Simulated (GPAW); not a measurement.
# CaGaSiH (P3m1): changed settings of a GW run in GPAW

What do changed inputs do to GW on CaGaSiH (P3m1)?

Method: LDA and many-body steps on it, plane waves, in GPAW 26.7.0.

This is a report of a sequence of runs, with most program output left out.

## (1) Starting point

Symmetry: P3m1, No. 156, trigonal system. The conventional cell has a = 4.091 Å, b = 4.091 Å, c = 4.763 Å, α = 90.00°, β = 90.00°, γ = 120.00°. Ca has 3 H at 2.39 Å and 3 Si at 3.14 Å and 3 Ga at 3.17 Å nearest. Nearest to Ga lie 1 H at 1.75 Å and 3 Si at 2.43 Å. Nearest to Si lie 3 Ga at 2.43 Å and 3 Ca at 3.14 Å. Nearest to H lie 1 Ga at 1.75 Å and 3 Ca at 2.39 Å. Farther neighbours are not listed.

Coordinates:

```xyz
4
Lattice="4.0911 0.0000 0.0000 -2.0455 3.5430 0.0000 0.0000 0.0000 4.7628" Properties=species:S:1:pos:R:3 pbc="T T T"
Ca    0.0000    2.3620    0.0000
Ga    0.0000    0.0000    2.6519
Si    2.0455    1.1810    2.0656
H     0.0000    0.0000    4.4056
```

The cell and positions come from the Crystallography Open Database and are kept as given unless a step says otherwise.

## (2) Base

This step: GPAW 26.7.0; G0W0 on LDA, plane waves, PAW.

Now the one-shot GW correction: screening in the RPA, then the self-energy of the levels asked for.

Contents of run.py:

```python
import json
import numpy as np
from gpaw.mpi import world
from gpaw.response.g0w0 import G0W0

gw = G0W0('full.gpw',
    filename='gw',
    kpts=[0, 1, 4],
    bands=(7, 11),
    ecut=39,
    nbands=38,
    integrate_gamma='WS',
    ppa=True)
gw.calculate()
res = {mode: {k: v for k, v in r.items() if k != 'sigma_eskwn'}
       for mode, r in gw.all_results.items()}

if world.rank == 0:
    with open('result.json', 'w') as f:
        json.dump(res, f, default=lambda x: x.tolist())
```

On the command line:

```
$ mpirun -n 4 gpaw python run.py
```

The job ended after 8 s (4 MPI ranks of Arm Neoverse V1, shared host; peak memory 1.1 GiB; 32 s of CPU time).

Numbers from this step:

```
G0W0 gap on the points computed              : 0.9543 eV
least direct G0W0 gap on the computed points : 1.860 eV
Z at the valence top                         : 0.7817
Z at the conduction bottom                   : 0.7898
starting gap on the mesh                     : 0.3314 eV
k of the valence top                         : 0, 0, 0.5
k of the conduction bottom                   : 0.3333, 0.3333, 0
```

The gap on the mesh goes from 0.33 eV to 0.95 eV, a correction of +0.62 eV.

## (3) Treatment of q = 0

run.py: that of step 2 with these lines changed.

```diff
@@ -9,5 +9,5 @@
     bands=(7, 11),
-    ecut=39,
-    nbands=38,
-    integrate_gamma='WS',
+    ecut=52,
+    nbands=58,
+    integrate_gamma='1BZ',
     ppa=True)
```

On the command line:

```
$ mpirun -n 4 gpaw python run.py
```

Wall time 2.4 min (4 MPI ranks); peak memory 1.3 GiB; 9.5 min of CPU time.

Numbers from this step:

- G0W0 gap on the points computed: 0.9545 eV
- least direct G0W0 gap on the computed points: 1.851 eV
- Z at the valence top: 0.7750
- Z at the conduction bottom: 0.7853
- starting gap on the mesh: 0.3314 eV
- k of the valence top: 0, 0, 0.5
- k of the conduction bottom: 0.3333, 0.3333, 0

Against G0W0 in GPAW (3×3×2 mesh, 38 bands, screening to 39 eV, Godby-Needs plasmon pole), the gap moves by +0.0002 eV.

## (4) Unknown kernel

This step: G0W0 with a vertex from the B3LYP kernel on LDA, plane waves, PAW.

run.py: that of step 3 with these lines changed.

```diff
@@ -11,4 +11,5 @@
     nbands=58,
-    integrate_gamma='1BZ',
-    ppa=True)
+    integrate_gamma='WS',
+    ppa=True,
+    xc='B3LYP')
 gw.calculate()
```

On the command line:

```
$ mpirun -n 4 gpaw python run.py
```

Elapsed: 12 s, on 4 MPI ranks; peak memory 0.56 GiB.

The run stopped with an error after 12 s.

The program's words: AttributeError: 'XCFlags' object has no attribute 'xc'

The fault put into this input: unknown kernel.

## (5) The runs together

Times are wall times on 4 MPI ranks of Arm Neoverse V1, shared host, good to a factor of about two.

```csv
run,mesh,bands,screening cutoff (eV),DFT gap (eV),gap on the mesh (eV),direct (eV),time
base,3×3×2,38,39,0.331,0.954,1.860,8 s
treatment of q = 0,3×3×2,58,52,0.331,0.954,1.851,2.4 min
```

## (6) Outcome

| Item | Value |
| --- | --- |
| base | 0.954 eV |
| treatment of q = 0 | 0.954 eV |
| known limits | not at the basis limit; no spin-orbit coupling; coarse k mesh |

Treatment of q = 0: no change against base (keys changed: ecut_chi, nbands and integrate_gamma; the shift is their joint effect). Bands and cutoff are finite, so the gap is not at the basis limit. The miss can reach some tenths of an eV and take either sign; the mesh is an error of its own. These stock PAW sets were not made for GW; the filled d or f shell of Ga lies in the frozen core, which bears on start and correction. In the G0W0 runs levels were corrected at 3 k points alone, so a gap called «on the mesh» is the least over those, and an edge elsewhere would be missed. A denser mesh or path gives a starting gap of 0.13 eV: the GW mesh misses a band edge, so its gaps are not the fundamental one. The 3×3×2 mesh is coarse for this cell, which bears on the long-range parts of exchange and screening. The many-body steps are scalar-relativistic: spin-orbit coupling is not in them.

[Paths, hosts, dates, memory and timing lines, banners, echoed tables and standing remarks are left out of the program output.]

[Logs are printed without paths, hosts, clocks, repeated set-up lines and the standing remarks that a program may print on its own settings, such as how far it seeks lower states.]

[Runs of the session that timed out or met a known fault of the program may be left out.]

[Hosts, paths, dates, database ids (printed as entryN), source tags and the programs' standing remarks are cut or masked in the printed files.]
